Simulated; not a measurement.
# ZnO (zincite, P6_3mc): mode 10 E2 against volume, fitted and tested on a withheld row

System: ZnO (zincite, P6_3mc), 2 O and 2 Zn in the cell. From the study “ZnO (zincite, P6_3mc): zone-centre modes under pressure”.

Method: DFT LDA, scalar-relativistic, plane waves, PAW; PAW set soft_1. Settings shared by all rows: cutoff 420 eV. With the field response the log warns that the k mesh is coarse for the force constants too, so the frequencies are to be taken as unconverged. These are harmonic frequencies at zero temperature: anharmonic shifts, linewidths and thermal expansion are left out. In at least one run the field response is not settled by the k meshes in reach, so its dielectric tensor, Born charges and longitudinal modes are rough. The PAW files were made for PBE; the program adapts parts of them to the functional of the run, but their partial waves stay those of PBE, an approximation that was not tested in this session. Only the zone centre was solved, so an instability at another wavevector cannot show here.

Without the LO-TO term; each mode is tracked from rest by its pattern, and modes that stay within 0.3 cm⁻¹ of each other stand once; shape and atoms are relaxed in each cell where symmetry leaves them free.

Computed values, one withheld:

```tsv
volume (Å³/atom)	mode 10 E2 (cm⁻¹)
10.2	535.9
10.427	515.6
10.654	496.0
10.88	477.0
11.107	458.8
11.22	?
11.334	441.2
11.56	424.3
11.787	408.1
12.014	392.5
```

Q: Fit the rows given and predict the mode 10 E2 at volume = 11.22 Å³/atom.

**Law.** A mode obeys ln ω = const − γ ln V where its Grüneisen parameter γ is constant; over this range γ drifts, so a cubic in u = ln(V/11.22) is fitted. In symbols, ln ω = c0 + c1 u + c2 u² + c3 u³, with mode 10 E2 in cm⁻¹.

**Fit.** Least squares on 9 rows gives c0 = 6.1091, c1 = -1.9343, c2 = -0.97471 and c3 = 0.78326.

```tsv
volume (Å³/atom)	ln ω	computed	fit	computed − fit
10.2	6.2839	535.9	535.89	0.01
10.427	6.2453	515.6	515.60	0.00
10.654	6.2066	496.0	495.96	0.04
10.88	6.1675	477.0	477.08	-0.08
11.107	6.1286	458.8	458.78	0.02
11.334	6.0895	441.2	441.18	0.02
11.56	6.0504	424.3	424.33	-0.03
11.787	6.0115	408.1	408.08	0.02
12.014	5.9725	392.5	392.50	0.00
```

At u = 0 the slope gives γ = −c1 = 1.93, and γ changes by −2 c2 = 1.95 per unit of ln V.

**Prediction.** At volume = 11.22 Å³/atom, the fit gives ln ω = 6.1091, so the law predicts 449.93 cm⁻¹. The computed value is 449.9 cm⁻¹, within one unit of its last digit of the prediction. The row lies between fitted rows, so this is an interpolation.

Wall times in the study that this comes from, which may hold more runs than are used here (LDA, ZnO, 4 atoms, cutoff 420 eV), all on 8 threads of Arm Neoverse V1, shared host:

| run | k-mesh | runs | wall time |
| --- | --- | --- | --- |
| cell relaxation | 9×9×6 | 1 | 7.6 s |
| cell relaxation | 15×15×10 | 10 | 6.6 to 20 s each |
| DFPT phonons and Raman tensors | 15×15×10 | 1 | 8.3 min |
| DFPT phonons | 15×15×10 | 9 | 2.1 to 2.3 min each |

[Logs are printed without paths, hosts, clocks, repeated set-up lines and the standing remarks that a program may print on its own settings, such as how far it seeks lower states.]

[Hosts, paths, dates, database ids (printed as entryN), source tags and the programs' standing remarks are cut or masked in the printed files.]
